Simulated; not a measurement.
# CaO (Fm-3m): Bi_Ca, q = 0, part 2 of 2

Wanted: the geometry of Bi_Ca at charge 0 in CaO (Fm-3m), and the states that it brings. We take a cell of 54 host atoms with 1 Ca taken out and 1 Bi put in.

Plane-wave PAW DFT, r2SCAN; relaxation and single points of a defect supercell.

So far: The starting structure; Relaxation, r2SCAN.

### Step 3. Single point on the relaxed structure

Level of this step: plane-wave PAW DFT, r2SCAN; single point of a neutral defect supercell on the structure relaxed with r2SCAN; PAW set soft_1.

Defect states can disperse in a cell of this size, so the energy is taken again at a 2×2×2 shifted mesh, on the relaxed structure. This run also reports how far each state near the gap is spread, and the spin density at the nuclei.

The sampling is now a 2×2×2 shifted mesh.

Input file q0_M1.point/input.yaml:

```yaml
crystal:
  checkpoint: "../q0_M1.relax.run"
  host: checkpoint
basis:
  ecutwfc: 500
  xc_grid: 2
hamiltonian:
  xc: r2scan
  pseudopotentials: { kind: paw, paw: { folder: soft_1 } }
kpoints:
  mp_grid: { grid: [2, 2, 2], shift: [0.5, 0.5, 0.5] }
magnetization:
  spin_polarized: true
  initial_magnetization: 1
  spin_locking: { lock_magnetization: hard }
scf:
  occupations: { method: fermi_dirac, width: 0.01 }
  max_iter: 100
output:
  forces: true
  eigenvalues: true
  charged_corrections:
    epsilon: 3.85
    static_epsilon: 16.67
    defect_position: [0.666667, 0.666667, 0.333333]
  eigenstates: { localisation: true }
  populations: true
  efg: {}
checkpoint:
  read: "../q0_M1.relax.run"
  write: "../q0_M1.point.run"
  compress: false
  write_wavefunctions: false
  write_every: 100000
```

Command:

```sh
dft run input.yaml --threads 4 --pin off --max-ram 7536MiB --backend cpu --events-out ev --progress --plain --runs-dir out
```

Numbers of over 12 decimals in the logs are rounded to 6 here.

What it wrote:

```text
[...]
crystal.checkpoint: the structure is that of <dir>, a `relax` run, at its step 17: its result, under r2scan at a charge of 0 e; 54 atoms read, 0 with a starting moment; crystal.structure_sha256 for this input is
Bi: output.efg is read without spin–orbit coupling, which moves field gradients at and beside such atoms by some per cent and up to a factor of two; PAW files take it under magnetization.noncollinear and magnetization.spin_orbit
[...]
Crystal: 54 atoms, lattice volume = 744.345 Å³
Basis set: ecut = 500 eV, 18883 PW (Γ), exchange–correlation on 150×150×150 points (8 copies of the dense FFT grid, shifted against one another)
Bands: 273, of which v1, the nominal top of the filled ones, is band 219 counted from 1 (218 counted from 0)
Symmetry: 1 space group operations
[...]
k-points: 4 of 8 (time reversal used)
[...]
Stability of the state it starts from, as read at its close in the collinear treatment: not read, because the mixer in use, unlike msr1, does not test its closes by its own steps (another_mixer); its run was given moments
Starting moments: Σ|m| = 1 μB on 54 of 54 sites; this step starts from the density that it was given
[...]
SCF iter   9: F=-75225.417471 eV  HF=-75225.417471 eV  |F-HF|=6.98e-10  |Δ(HF+E_count)|=   4.29e-9  Δρ=5.83e-7 (↑5.83e-7 ↓5.59e-7)  dr2=7.68e-9  dr2_τ=1.15e-10  dr2_m=7.20e-11  M=1.000 μB ∫|m|=1.128 μB  ethr=4.60e-12  ⟨swp⟩=3.0  Hψ=4624  notcnv=0
SCF 1 converged in 9 iterations: F = -75225.417471 eV  dr2 = 7.68e-9
[...]
this state was not tested for a lower state beside it, because the mixer in use, unlike msr1, does not test its closes by its own steps (another_mixer; see scf.mixing.algorithm and scf.lower_state_search)
SCF converged after 9 iterations
Magnetization: 1.0000 μB (219.0000 up, 218.0000 down)
Absolute magnetization: 1.1429 μB (∫|ρ↑−ρ↓|, with the PAW one-centre terms)
[...]
Per-site moments (μB) at R_I (Å): [(0.000802444, 0.968610), (0.000207124, 0.976970), (0.00012249, 0.987943), [... 51 left out ...]
Free energy (F): -75225.417471 eV
[...]
Internal energy: -75225.417471 eV  (E = F + TS)
E sigma→0 (E₀):  -75225.417471 eV
Fermi energy:    11.566713 (↑ 11.603012, ↓ 10.125981) eV
[...]
--- Forces (eV/Å), atoms counted from 1 ---
  atom   1  Ca    -0.00701739    -0.00315624    -0.00984950
  atom   2  O     -0.00666666    -0.01690661    -0.00107270
  [... 25 atoms left out ...]
  atom  28  O     -0.02628519    -0.00978694    -0.02856464
  [... 3 atoms left out ...]
  atom  32  O     -0.02770356    -0.02880857    -0.01101926
  [... 1 atom left out ...]
  atom  34  O      0.03073456     0.04701448     0.04491967
  [... 9 atoms left out ...]
  atom  44  O     -0.03330767    -0.04653410    -0.04523197
  atom  45  Ca    -0.00272782     0.00590429    -0.00589419
  atom  46  O      0.02878992     0.02467099     0.00906558
  [... 2 atoms left out ...]
  atom  49  Ca    -0.00522473    -0.00273163     0.00070582
  atom  50  O      0.02915894     0.00908847     0.02894455
  atom  51  Bi     0.00694227     0.00176252    -0.00041993
  [... 1 atom left out ...]
  atom  53  Ca     0.00005509     0.00024853    -0.00388863
  [... 1 atom left out ...]
  max |Σ_I F_I| component: 2.11e-2 eV/Å
--- PAW observables at the nuclei: V_zz in 10²¹ V/m², potentials from the cell's mean, atoms counted from 1 ---
  [... 54 lines on atoms farther from the defect left out ...]
  atom  28  O  V_zz =    +3.477447   η = 0.2473   by run symmetry: allowed
            electrostatic potential = -624.736061 V   contact ρ = 2156.061946 e/Å³   contact ρ_s (e/Å³): all electrons +0.042500, valence +0.064315
  [... 6 lines on atoms farther from the defect left out ...]
  atom  32  O  V_zz =    +3.476790   η = 0.2466   by run symmetry: allowed
[...]
atom  34  O  V_zz =    -1.662363   η = 0.0149   by run symmetry: allowed
[...]
atom  44  O  V_zz =    -1.663266   η = 0.0145   by run symmetry: allowed
[...]
atom  45  Ca V_zz =    +1.052803   η = 0.2447   by run symmetry: allowed
[...]
atom  46  O  V_zz =    +3.474754   η = 0.2471   by run symmetry: allowed
[...]
atom  49  Ca V_zz =    +1.053010   η = 0.2315   by run symmetry: allowed
[...]
atom  50  O  V_zz =    +3.474986   η = 0.2469   by run symmetry: allowed
[...]
atom  51  Bi V_zz =  -151.160418   η = 0.0025   by run symmetry: allowed
[...]
atom  53  Ca V_zz =    +1.052503   η = 0.2290   by run symmetry: allowed
[...]
--- Band table (eV; the first three rows and the last of 8) ---
[...]
[... further k-points left out ...]
--- Löwdin populations: 54 sites ---
  site symbol       q [e]    m [muB]
     0     Ca      8.3314    -0.0001
     1      O      7.3673     0.0001
  [... 25 atoms left out ...]
    27      O      7.2371     0.0082
  [... 3 atoms left out ...]
    31      O      7.2372     0.0082
  [... 1 atom left out ...]
    33      O      7.3020     0.1414
  [... 9 atoms left out ...]
    43      O      7.3020     0.1415
    44     Ca      8.3353     0.0009
    45      O      7.2372     0.0082
  [... 2 atoms left out ...]
    48     Ca      8.3353     0.0009
    49      O      7.2373     0.0082
    50     Bi     14.3017     0.6333
  [... 1 atom left out ...]
    52     Ca      8.3354     0.0009
  [... 1 atom left out ...]
  spilling = 0.017720 (of n_electrons = 437.000000)
```

The job ended after 4.5 min (4 threads of Arm Neoverse V1, shared host; peak memory 5.3 GiB; 16 min of CPU time).

Reading the cycles: dr2 is the Hartree energy of the density residual (eV), the measure of convergence; HF is the Harris–Foulkes estimate of the energy, which meets the free energy F at convergence.

Under r2SCAN at a 2×2×2 shifted mesh the largest force component on this structure is 0.05 eV/Å.

From eigenstates.tsv, first k-point; energies on the run's zero. The participation number counts the atoms that a state is spread over, of 54; bands count from 0.

| spin | band | energy (eV) | occupation | participation | largest share on | share |
| --- | --- | --- | --- | --- | --- | --- |
| down | 212 | 7.322 | 1.00 | 23.6 | O34 | 0.09 |
| down | 213 | 7.324 | 1.00 | 25.9 | O6 | 0.09 |
| down | 214 | 7.424 | 1.00 | 25.1 | O34 | 0.08 |
| down | 215 | 7.596 | 1.00 | 26.8 | O34 | 0.06 |
| down | 216 | 7.600 | 1.00 | 21.8 | O34 | 0.09 |
| down | 217 | 8.163 | 1.00 | 8.5 | O34 | 0.19 |
| down | 218 | 12.038 | 0.00 | 6.8 | Bi51 | 0.32 |
| down | 219 | 12.364 | 0.00 | 40.7 | Bi51 | 0.07 |
| down | 220 | 12.443 | 0.00 | 45.5 | Ca37 | 0.03 |
| down | 221 | 12.447 | 0.00 | 43.7 | Ca15 | 0.04 |
| down | 222 | 12.602 | 0.00 | 15.3 | Bi51 | 0.21 |
| up | 213 | 7.299 | 1.00 | 24.7 | O34 | 0.06 |
| up | 214 | 7.385 | 1.00 | 27.6 | O34 | 0.05 |
| up | 215 | 7.559 | 1.00 | 28.1 | O4 | 0.05 |
| up | 216 | 7.577 | 1.00 | 23.8 | O34 | 0.06 |
| up | 217 | 7.914 | 1.00 | 10.4 | O34 | 0.12 |
| up | 218 | 11.071 | 1.00 | 5.0 | Bi51 | 0.38 |
| up | 219 | 12.237 | 0.00 | 12.3 | Bi51 | 0.23 |
| up | 220 | 12.317 | 0.00 | 8.9 | Bi51 | 0.28 |
| up | 221 | 12.416 | 0.00 | 43.5 | Bi51 | 0.04 |
| up | 222 | 12.461 | 0.00 | 44.1 | Bi51 | 0.05 |
| up | 223 | 12.463 | 0.00 | 43.5 | Bi51 | 0.05 |

Under r2SCAN at the first k-point of a 2×2×2 shifted mesh, the highest filled state is spin up, spread over 5 of 54 atoms, and the lowest empty one, 0.97 eV above it, is spin down, spread over 7 of 54 atoms.

Löwdin populations of the atoms near the centre, and their excess over far atoms of the same element, which can also hold differences between inequivalent host sites (the log counts sites from 0):

```csv
atom,distance from the centre (Å),electrons,excess
Bi51,0.00,14.302,-
O46,2.44,7.237,-0.131
O50,2.44,7.237,-0.131
O28,2.44,7.237,-0.131
O32,2.44,7.237,-0.131
O44,2.71,7.302,-0.066
O34,2.71,7.302,-0.066
Ca45,3.39,8.335,0.001
```

The largest moments in the atoms' spheres: O44 0.15, O34 0.15, Bi51 0.15, O32 0.01, O46 0.01, O28 0.01 μB.

Isotropic hyperfine couplings from the contact spin densities (Fermi contact term with core polarisation, no dipolar part), the largest:

```
atom  isotope  distance from the centre (Å)  contact spin density (e/Å³)  A (MHz)
Bi51    209Bi                          0.00                        -17.9  -1934.2
 O44      17O                          2.71                         1.23   -110.8
 O34      17O                          2.71                         1.23   -110.6
Ca23     43Ca                          4.89                        0.240    -10.7
 Ca7     43Ca                          4.88                        0.240    -10.7
 O46      17O                          2.44                       0.0431     -3.9
 O32      17O                          2.44                       0.0430     -3.9
 O28      17O                          2.44                       0.0425     -3.8
 O50      17O                          2.44                       0.0424     -3.8
  O6      17O                          7.19                       0.0322     -2.9
```

From the caveats of place-levels on the r2SCAN run of this state at a 2×2×2 shifted mesh, each cut to its opening words:

- charge 0 (1 μB): its alignment with the host at atomic sites is doubtful: the cell is too small to show whether the defect's potential has decayed: take a larger one
- charge 0 (1 μB): flagged: stability check not made

### Step 4. Summary of results

```
charge                                                                 : 0
total moment                                                           : 1.00 μB, locked in the input
energy gained in the first finished relaxation of this state as set up : 1.19 eV, from the randomly displaced start
largest displacement from the ideal sites                              : 0.32 Å
neighbours of Bi51                                                     : O 2.44, O 2.44, O 2.44, O 2.44, O 2.71, O 2.71 Å
move of Bi51 off its site                                              : 0.00 Å
highest filled state at the first k-point                              : spin up, spread over 5 of 54 atoms
lowest empty state at the first k-point                                : 0.97 eV above it, spin down, spread over 7 of 54 atoms
largest contact hyperfine coupling                                     : -1934 MHz (209Bi, Bi51)
```

What this shows: At charge 0 the cell relaxes by 1.19 eV from its start (a figure that depends in part on that start) in its first finished relaxation; after the last one (r2SCAN) atoms stand up to 0.32 Å from the ideal sites; at the first k-point the highest filled state is spread over 5 of 54 atoms and the lowest empty one lies 0.97 eV above it. place-levels (r2SCAN) holds charge 0 at 1 μB, and puts (+1/0) at 4.01 eV and (0/−1) at 4.07 eV above the valence top, with a gap of 4.20 eV. The energy fell by 1.192 eV from the randomly displaced start; against the sites as typed, O34 ends farthest off, by 0.32 Å, once the mean shift is taken out. Limits: r2SCAN makes the gap too small and tends to spread out bound carriers; spin–orbit coupling, which can matter with heavy atoms, is left out.

[Logs are printed without paths, hosts, clocks, repeated set-up lines and the standing remarks that a program may print on its own settings, such as how far it seeks lower states.]

[Hosts, paths, dates, database ids (printed as entryN), source tags and the programs' standing remarks are cut or masked in the printed files.]

[A defect's name tells the site on which it was built; relaxed atoms can leave that site.]

[For some hosts the program warned that the k-mesh of the response run may be too coarse for force constants and the static dielectric constant; such warnings are not shown here.]
